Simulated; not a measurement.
# Bands by layer and vacuum level of the (001) face of hcp Hf (6-atom slab), part 2 of 3

How far below the vacuum do the levels of the (001) face of hcp Hf (6-atom slab) lie, and where along the normal do they sit? Spin–orbit coupling is left out of the bands unless a step names it.

DFT, PBEsol, plane-wave PAW, default files, scalar-relativistic.

So far, work function, upper face (eV): step 3 (relaxation) 4.41.

### 4. Bands by layer

The main run: bands along the zone's path, each state's share in the top and middle regions, the DOS and the planar potential.

File input.yaml:

```yaml
crystal:
  lattice:
    - [3.1967, 0.0, 0.0]
    - [-1.59835, 2.7684234083, 0.0]
    - [0.0, 0.0, 26.6445]
  atoms:
    - { symbol: Hf, position: [0.3333333333, 0.6666666667, 0.7301593] }
    - { symbol: Hf, position: [0.6666666667, 0.3333333333, 0.6427731072] }
    - { symbol: Hf, position: [0.3333333333, 0.6666666667, 0.547456323] }
    - { symbol: Hf, position: [0.6666666667, 0.3333333333, 0.452543677] }
    - { symbol: Hf, position: [0.3333333333, 0.6666666667, 0.3572268928] }
    - { symbol: Hf, position: [0.6666666667, 0.3333333333, 0.2698407] }
kpoints:
  mp_grid: { grid: [12, 12, 1] }
scf:
  occupations: { method: fermi_dirac, width: 0.05 }
  n_extra_bands: 9
hamiltonian:
  xc: pbesol
  pseudopotentials: { kind: paw }
output:
  forces: true
  write_potential: true
  volumetric_format: []
  efg: { contact_densities: true }
  dos:
    projected: true
    de: 0.05
    e_range: [-30, 12]
    method: { smearing: { sigma: 0.15, scheme: gaussian } }
  eigenstates:
    kpoints:
      - [0.33333333, 0.33333333, 0.0]
      - [0.31666667, 0.31666667, 0.0]
      - [0.3, 0.3, 0.0]
      - [0.28333333, 0.28333333, 0.0]
      - [0.26666667, 0.26666667, 0.0]
      - [0.25, 0.25, 0.0]
      # [... 40 more points ...]
      - [0.36666667, 0.26666667, 0.0]
      - [0.35, 0.3, 0.0]
    e_range: [-8.0, 4.0]
    unfold:
      supercell_matrix: [[1, 0, 0], [0, 1, 0], [0, 0, 1]]
      layers:
        axis: 3
        edges: [0.119716, 0.404885, 0.404985, 0.595015, 0.595115, 0.880283]
```

Started as:

```
> dft run input.yaml --threads 4 --pin off --max-ram 12288MiB --backend cpu --events-out ev --progress --plain --runs-dir out
```

Numbers of over 12 decimals in the logs are rounded to 6 here.

Log:

```text
[...]
Hf: output.efg is read without spin–orbit coupling, which moves field gradients at and beside such atoms by some per cent and up to a factor of two; PAW files take it under magnetization.noncollinear and magnetization.spin_orbit
[...]
Crystal: 6 atoms, lattice volume = 235.799 Å³
Basis set: ecut = 420 eV, 4661 PW (Γ), exchange–correlation on 48×48×360 points (8 copies of the dense FFT grid, shifted against one another)
Bands: 87, of which v1, the nominal top of the filled ones, is band 78 counted from 1 (77 counted from 0)
Symmetry: 12 space group operations
[...]
k-points: 19 of 144
[...]
SCF iter   1: F=—  HF=-93586.270314 eV  |F-HF|=—  |Δ(HF+E_count)|=         —  Δρ=1.09e-2  dr2=1.32e1  ethr=1.77e-3  ⟨swp⟩=5.5  Hψ=5186  notcnv=0
[...]
SCF iter   9: F=-93586.051226 eV  HF=-93586.051226 eV  |F-HF|=2.41e-8  |Δ(HF+E_count)|=   4.60e-7  Δρ=3.70e-6  dr2=6.13e-8  ethr=6.41e-11  ⟨swp⟩=11.6  Hψ=17637  notcnv=0
SCF 1 converged in 9 iterations: F = -93586.051226 eV  dr2 = 6.13e-8
[...]
SCF converged after 9 iterations
Free energy (F): -93586.051226 eV
[...]
Internal energy: -93585.995428 eV  (E = F + TS)
E sigma→0 (E₀):  -93586.023327 eV
Entropy (-TS):   -0.055799 eV (-9.300 meV/atom)
Fermi energy:    9.404537 eV
[...]
--- Forces (eV/Å), atoms counted from 1 ---
  atom   1  Hf    -0.00000000    -0.00000000     0.00930501
  atom   2  Hf    -0.00000000     0.00000000    -0.00776129
  atom   3  Hf     0.00000000    -0.00000000    -0.31038090
  atom   4  Hf     0.00000000     0.00000000     0.31038090
  atom   5  Hf    -0.00000000    -0.00000000     0.00776129
  atom   6  Hf    -0.00000000     0.00000000    -0.00930501
  max |Σ_I F_I| component: 1.11e-16 eV/Å
--- PAW observables at the nuclei: V_zz in 10²¹ V/m², potentials from the cell's mean, atoms counted from 1 ---
  atom   1  Hf V_zz =   +13.824611   η = 0.0000   by run symmetry: allowed
            electrostatic potential = -14172.817322 V   contact ρ = 7519191.942599 e/Å³
  atom   2  Hf V_zz =   +10.724218   η = 0.0000   by run symmetry: allowed
            electrostatic potential = -14173.253076 V   contact ρ = 7519158.467132 e/Å³
  atom   3  Hf V_zz =   +12.953621   η = 0.0000   by run symmetry: allowed
            electrostatic potential = -14173.043816 V   contact ρ = 7519152.026625 e/Å³
  atom   4  Hf V_zz =   +12.953621   η = 0.0000   by run symmetry: allowed
            electrostatic potential = -14173.043816 V   contact ρ = 7519152.026625 e/Å³
  atom   5  Hf V_zz =   +10.724218   η = 0.0000   by run symmetry: allowed
            electrostatic potential = -14173.253076 V   contact ρ = 7519158.467132 e/Å³
  atom   6  Hf V_zz =   +13.824611   η = 0.0000   by run symmetry: allowed
            electrostatic potential = -14172.817322 V   contact ρ = 7519191.942599 e/Å³
--- Band table (eV; the first three rows and the last of 19) ---
  k-point 0: bands = [... 74 lower, 9.8520, 9.8568, 10.3195, 10.3589, 10.3589, 10.3619, 10.3619, 10.4854, ... 5 higher]
  k-point 1: bands = [... 74 lower, 9.6152, 9.7368, 9.9231, 10.1451, 10.1629, 10.4439, 10.4945, 10.5317, ... 5 higher]
  k-point 2: bands = [... 74 lower, 9.1052, 9.2455, 9.5181, 9.6324, 9.6860, 10.1359, 10.4000, 10.6342, ... 5 higher]
  k-point 18: bands = [... 74 lower, 8.0334, 8.2669, 8.2669, 9.3505, 9.3505, 9.5686, 9.5686, 9.6058, ... 5 higher]
```

Wall time 26 s (4 threads of Arm Neoverse V1, shared host); peak memory 1.1 GiB.

This step gave:

```yaml
zero_of_energy: Fermi level
share_of_occupied_states_in_no_projected_shell: 0.0038 of the occupied states in the window
dos_at_the_fermi_level: 6.683 states/eV/cell
work_function_upper_face: 4.414 eV
work_function_lower_face: 4.414 eV
```

A(k,E), total over k along the path and E. Zero: Fermi level.

Ten even steps from '_' (0.0 eV⁻¹) to '@' (15.5 eV⁻¹), each cell a mean:
```
______::--::::----==##@@@@@@##++------==++++==----::::..____
..::::::....::::::::--==--==--::..::..::::......::----::::..
**==------::......----::::::--==::....__..::::::::----++++**
--==--..______::--::::::::::::::----::::..__________::::----
____::--::::------::..______..::----::....__________________
::::----==--==--..______________..::----::::----------::::::
============::..____________________..::::::::..::::::--====
##::....__....__________________________..............--==##
::++--::........____________________......__________::--==::
____::......__..__________________......::::::..::----::____
______::..__..__..______________....__......::----::::______
________....__..__....______....____..__....------::________
________....____..__..........________....::..______________
__________..______..__________..____......__________________
____________..______..........____..__..____________________
____________....__..________________..______________________
________________..__..______..____..________________________
________________....____..______..__________________________
____________________..______..__..__________________________
__________________..........__..____________________________
______________________......________________________________
____________________________________________________________
```
Columns: k along the path (Å⁻¹) from 0 to 3.10; rows upwards: E (eV) from -7.7 to 1.29.

A(k,E), top over k along the path and E. Zero: Fermi level.

Values in eV⁻¹, 12 rows by 16 columns, each cell a mean:
```
0.49 1.20 1.34 1.36 1.65 2.82 3.92 3.57 1.91 1.53 1.87 1.85 1.39 1.62 1.33 0.49
3.05 1.60 1.00 0.67 1.27 1.57 1.21 1.30 1.66 1.06 1.03 1.04 1.14 1.23 2.11 2.97
0.43 1.37 1.38 1.72 1.70 0.92 0.64 0.76 1.30 1.67 0.82 0.35 0.27 0.36 1.02 0.46
2.27 2.22 2.35 1.43 0.27 0.04 0.03 0.03 0.09 0.61 1.39 1.32 1.27 1.34 1.37 2.27
2.08 1.21 0.54 0.61 0.12 0.02 0.02 0.02 0.03 0.26 0.52 0.49 0.49 0.64 1.55 2.12
0.07 0.72 0.64 0.46 0.61 0.08 0.02 0.03 0.37 0.72 0.78 1.25 1.64 1.80 0.94 0.08
0.02 0.06 0.73 0.38 0.46 0.73 0.44 0.63 0.68 0.44 0.52 1.02 0.97 0.56 0.05 0.02
0.01 0.01 0.17 0.57 0.34 0.45 0.59 0.52 0.37 0.41 0.61 0.13 0.03 0.02 0.01 0.01
0.01 0.01 0.01 0.42 0.47 0.30 0.34 0.23 0.39 0.56 0.17 0.01 0.01 0.01 0.01 0.01
0.00 0.01 0.01 0.05 0.54 0.42 0.39 0.38 0.54 0.28 0.01 0.01 0.01 0.01 0.01 0.00
0.00 0.00 0.00 0.01 0.12 0.56 0.53 0.61 0.29 0.02 0.01 0.00 0.00 0.00 0.00 0.00
0.00 0.00 0.00 0.00 0.01 0.07 0.28 0.18 0.02 0.01 0.00 0.00 0.00 0.00 0.00 0.00
```
Columns: k along the path (Å⁻¹) from 0 to 3.10; rows upwards: E (eV) from -7.7 to 1.29.

A(k,E), middle over k along the path and E. Zero: Fermi level.

Ten even steps from '0' (0.00 eV⁻¹) to '9' (4.58 eV⁻¹), each cell a mean:
```
000133344468986433355754421000
111122432245455223234222342111
434554211544444531210111123444
443100024211111134110000002344
002322342310001222432100000100
013345432000000013223455555320
564443210000000001221111111356
931111100000000000001112112569
374321110000000000221000013253
003111011000000002112222232410
000310101100000120011112124000
000121010120001100101145530000
000020101002221010011310000000
000001010100000100102000000000
000001100011111001020000000000
000000100100000000100000000000
000000010010001001100000000000
000000011000110011000000000000
000000001100000010000000000000
000000000110001100000000000000
000000000002221000000000000000
000000000000000000000000000000
```
Columns: k along the path (Å⁻¹) from 0 to 3.10; rows upwards: E (eV) from -7.7 to 1.29.

Peaks of A(k,E) at the labelled points: for each region the eleven nearest the zero at most, each over 6 % of that point's highest, and the highest may be left out; weight and spread sum the levels within three half widths or 0.3 eV, so near peaks share levels. Peaks of the spectral function, the first 40 of 78 rows:

```tsv
point	weight on	E (eV)	A (1/eV)	weight near the peak	rms spread of levels (eV)
K	total	-2.06	7.9	4	0.095
K	total	-1.82	20.57	7	0.129
K	total	-1.76	19.23	7	0.129
K	total	-1.6	9.251	8	0.186
K	total	-1.38	13.58	5	0.176
K	total	-1.14	13.58	4	0.122
K	total	-0.06	13.79	6	0.113
K	total	0.18	22.9	6	0.113
K	total	0.5	13.46	4	0.15
K	top	-2.06	2.344	1.415	0.088
K	top	-1.82	6.502	2.095	0.129
K	top	-1.6	2.841	2.25	0.18
K	top	-1.38	3.192	1.746	0.184
K	top	-1.14	6.412	1.417	0.115
K	top	-0.06	4.062	2.171	0.108
K	top	0.2	9.094	2.171	0.108
K	top	0.5	5.322	1.775	0.149
K	middle	-2.06	3.208	1.168	0.109
K	middle	-1.76	10.09	2.806	0.127
K	middle	-1.62	3.602	3.496	0.186
K	middle	-1.38	7.184	1.507	0.108
K	middle	-0.06	5.659	1.657	0.11
K	middle	0.16	5.338	1.657	0.11
K	middle	0.5	2.818	0.45	0.078
Γ	total	-7.16	6.435	1	0
Γ	total	-6.62	6.414	1	0
Γ	total	-5.76	6.329	1	0
Γ	total	-4.78	6.252	1	0
Γ	total	-4.08	6.48	1	0
Γ	total	-3.76	6.415	1	0
Γ	total	-0.18	12.67	2	0.002
Γ	total	0.46	12.8	2	0.002
Γ	total	0.96	31.77	9	0.086
Γ	total	1.08	21.85	9	0.086
Γ	top	-7.16	1.514	0.233	0
Γ	top	-6.62	2.758	0.432	0
Γ	top	-5.76	2.048	0.323	0
Γ	top	-4.78	1.989	0.318	0
Γ	top	-4.08	2.806	0.438	0
Γ	top	-3.76	1.665	0.255	0
```

The DOS has structure finer than the step of the table below, so its rows give means over 1 eV, whole bins alone (the curve runs from -30.0 to 1.02 eV). Peaks (eV: height): total -11.8: 138; Hf 4f -11.8: 138; Hf 5d -2.5: 4.97, -1.1: 8.70, 0.3: 8.32; Hf 6s -5.0: 1.04, -4.5: 1.43, -3.8: 1.67, -3.1: 1.49; Hf 6p* -1.1: 0.382, 0.3: 0.766.

* holds the states left over by the projection beside any projected weight of its own. Table of DOS by E, zero at the Fermi level; means over each step; values in states/eV/cell:

```tsv
E (eV)	total	Hf 4f	Hf 5d	Hf 6s	Hf 6p*	Hf 5p
-13	2.0e-4	2.0e-4	0	0	0	0
-12	75.6	75.6	0.0334	0.00465	0.00324	0
-11	8.36	8.36	0.00411	4.9e-4	4.4e-4	0
-10	0	0	0	0	0	0
-9	0	0	0	0	0	0
-8	0	0	0	3.4e-5	0	0
-7	0.195	0	0.00159	0.191	0.00234	0
-6	0.622	0	0.0278	0.580	0.0140	0
-5	1.08	2.1e-4	0.164	0.883	0.0319	0
-4	2.23	8.2e-4	0.934	1.23	0.0593	0
-3	4.38	0.00263	3.16	1.12	0.0930	0
-2	4.60	0.00331	4.08	0.404	0.110	0
-1	7.82	0.00684	7.02	0.484	0.303	0
0	7.07	0.00571	6.11	0.482	0.468	0
```

This run's widths, added to any smearing of the DOS itself: Gaussian 0.2 eV, Lorentzian 0.1 eV. The intensity by binding energy, zero at the Fermi level; values in % of the maximum within 13 eV:

```tsv
binding energy (eV)	21.2 eV	100 eV	1486.7 eV	5414.7 eV
-1	0.909	0.0222	0.0166	0.0605
0	37.5	0.650	0.401	2.16
1	98.4	1.61	1.05	5.67
2	46.0	0.744	0.505	2.72
3	41.0	0.707	0.483	2.86
4	11.0	0.228	0.175	1.21
5	2.39	0.0902	0.0798	0.585
6	0.589	0.0609	0.0586	0.328
7	0.170	0.0598	0.0592	0.165
8	0.103	0.0833	0.0817	0.0902
9	0.0741	0.153	0.151	0.156
10	0.0562	0.379	0.378	0.381
11	-	2.60	2.66	2.66
12	-	85.7	75.3	74.5
13	-	0.901	0.843	0.840
14	-	0.248	0.237	0.237
15	-	0.115	0.111	0.112
16	-	0.0667	0.0643	0.0657
17	-	0.0435	0.0420	0.0435
18	-	0.0306	0.0296	0.0311
19	-	0.0227	0.0220	0.0236
20	-	0.0176	0.0170	0.0188
21	-	0.0140	0.0136	0.0156
22	-	0.0114	0.0111	0.0135
23	-	0.00956	0.00931	0.0122
24	-	0.00815	0.00796	0.0117
25	-	0.00710	0.00698	0.0122
26	-	0.00637	0.00633	0.0142
27	-	0.00602	0.00613	0.0200
28	-	0.00657	0.00706	0.0385
29	-	0.0129	0.0155	0.151
```

Maxima picked by a test of local sharpness, so broad peaks and shoulders can be missing; peaks within 0.45 eV of a curve's cut are left out. Valence peaks, by row:

```tsv
photon energy (eV)	binding energy (eV)	height (% of the maximum within 13 eV)	main shell	its share (%)
21.2	2.45	55.84	Hf 5d	99.77
21.2	1.05	100	Hf 5d	99.61
21.2	0.2	63.73	Hf 5d	99.45
100	11.85	100	Hf 4f	99.99
1487	11.8	100	Hf 4f	99.99
5415	11.75	100	Hf 4f	99.96
5415	1.05	5.763	Hf 5d	94.1
```

The planar mean, electrostatic potential oscillates, so the rows of the table below give means over windows of 2.52 Å about each position, cut where the curve ends. Its maxima inside the range that stand out by 2 % of the span (Å: eV): 8.3: -1.73, 10.8: -0.488, 13.3: -0.596, 15.8: -0.488, 18.4: -1.73. Its minima: 7.1: -13.6, 9.5: -13.4, 12.0: -13.4, 14.7: -13.4, 17.2: -13.4, 19.5: -13.6.

From the Fermi level. Table of planar mean, electrostatic potential by z; means over each step:

z (Å), planar mean, electrostatic potential (eV) and a bar from the least value:
```
     1.26        4.4 ##############################
     3.78        4.3 ##############################
     6.30       -4.6 ########
     8.82       -8.1 
    11.34       -7.2 ##
    13.86       -7.3 ##
    16.38       -7.2 ##
    18.90       -8.1 
    21.42        2.2 #########################
    23.94        4.4 ##############################
    26.46        4.4 ##############################
```

Shapes are the site's partial DOS without matrix elements, which overweights lines from ligand s bands. Intensity, Hf L-beta5 against emission energy less the core level's binding energy, zero at the Fermi level; read off at these points:

```tsv
emission energy less the core level's binding energy (eV)	intensity, Hf L-beta5 (% of the unpolarised maximum)
-29.0	0.946
-28.0	1.00
-27.0	1.07
-26.0	1.15
-25.0	1.25
-24.0	1.36
-23.0	1.49
-22.0	1.64
-21.0	1.81
-20.0	2.01
-19.0	2.25
-18.0	2.54
-17.0	2.88
-16.0	3.31
-15.0	3.83
-14.0	4.50
-13.0	5.35
-12.0	6.42
-11.0	7.77
-10.0	9.56
-9.0	12.1
-8.0	15.9
-7.0	21.7
-6.0	30.7
-5.0	44.3
-4.0	62.9
-3.0	83.2
-2.0	97.7
-1.5	100.0
-1.0	97.9
0.0	81.2
1.0	58.0
```

Shapes are the site's partial DOS without matrix elements, which overweights lines from ligand s bands. Emission peaks, by row:

```tsv
line	energy (eV)	height (%)
Hf L-beta5	-1.5	100
```

The spectra weight each projected shell by its atomic cross section (Dirac–Hartree–Slater) and angular factor, for linear light with the analyser at 0° from the polarisation. Broadening, on top of any smearing of the DOS itself: a Gaussian of 0.2 eV and a Lorentzian of 0.1 eV plus 0 times the binding energy (full widths), Fermi edge at 20 K. Each atom is damped by exp[−depth/(λ cos θ)], θ = 0° from the normal, λ from the universal curve. Curves are cut 10 eV under the photon energy, above any shell that the free atom's threshold puts out of reach, or at the lower edge of the window: 10.7 eV at 21.2 eV, 30 eV at 100 eV, 30 eV at 1486.7 eV and 30 eV at 5414.7 eV. A star in tables and legends marks shells that hold the states left over by the projection (0.4 % of the filled ones), a stand-in for orbitals that the files don't project on. Dipole terms alone, which is rough above 3 keV; no background, satellites or final-state effects.

Share of each shell in the spectrum's area (%), by photon energy:

```tsv
shell	21.2 eV	100 eV	1486.7 eV	5414.7 eV
Hf 6s	0.0	0.2	0.2	2.7
Hf 5p	0.0	0.4	0.5	5.5
Hf 5d	99.6	4.8	3.2	13.8
Hf 4f	0.0	94.6	96.0	77.8
```

The window's lower edge cuts through Hf 5p, so the shares at energies that reach it are artefacts of the cut.

Regions along c: top from 15.9 to 23.5 Å, middle from 10.8 to 15.9 Å.

States with weight above 0.08 nearest the zero at K of the zone, within the window kept, -7.2 to 1.3 eV (levels that the program groups as degenerate share a row):

```tsv
E (eV)	weight, total	weight, top	weight, middle
-1.75	2.00	0.35	1.30
-1.60	1.00	0.33	0.34
-1.39	1.00	0.32	0.37
-1.37	1.00	0.13	0.75
-1.14	2.00	0.97	0.05
-0.05	2.00	0.57	0.86
0.16	2.00	0.61	0.77
0.20	1.00	0.49	0.01
0.21	1.00	0.49	0.02
0.50	2.00	0.79	0.42
```

States with weight above 0.08 nearest the zero at Γ of the zone, within the window kept, -7.2 to 1.3 eV (levels that the program groups as degenerate share a row):

```tsv
E (eV)	weight, total	weight, top	weight, middle
-3.75	1.00	0.26	0.49
-0.17	1.00	0.41	0.17
-0.17	1.00	0.42	0.15
0.45	1.00	0.17	0.67
0.45	1.00	0.33	0.34
0.92	1.00	0.27	0.46
0.95	2.00	0.82	0.35
0.96	2.00	0.60	0.80
1.08	2.00	0.71	0.58
1.15	2.00	0.75	0.50
```

States with weight above 0.08 nearest the zero at M of the zone, within the window kept, -7.2 to 1.3 eV (levels that the program groups as degenerate share a row):

```tsv
E (eV)	weight, total	weight, top	weight, middle
-1.84	1.00	0.31	0.38
-1.48	1.00	0.47	0.07
-1.15	1.00	0.26	0.49
-0.98	1.00	0.29	0.43
-0.97	1.00	0.21	0.58
0.35	1.00	0.44	0.13
0.47	1.00	0.42	0.16
0.87	1.00	0.27	0.46
1.18	1.00	0.16	0.69
1.24	1.00	0.45	0.10
```

The largest force component on a free atom is 0.009 eV/Å, so the atoms are at rest for these settings too. At the Fermi level the DOS is 6.68 states/eV a cell, and on the broadened curves Hf 5d holds 86 % of the total there.

(Part 2 of 3 ends here.)

[Logs are printed without paths, hosts, clocks, repeated set-up lines and the standing remarks that a program may print on its own settings, such as how far it seeks lower states.]

[Hosts, paths, dates, database ids (printed as entryN), source tags and the programs' standing remarks are cut or masked in the printed files.]

[Maps of the electrostatic potential energy from the program leave out the sawtooth potential of an applied field or a dipole correction, so their vacuum need not be flat; work functions include it.]
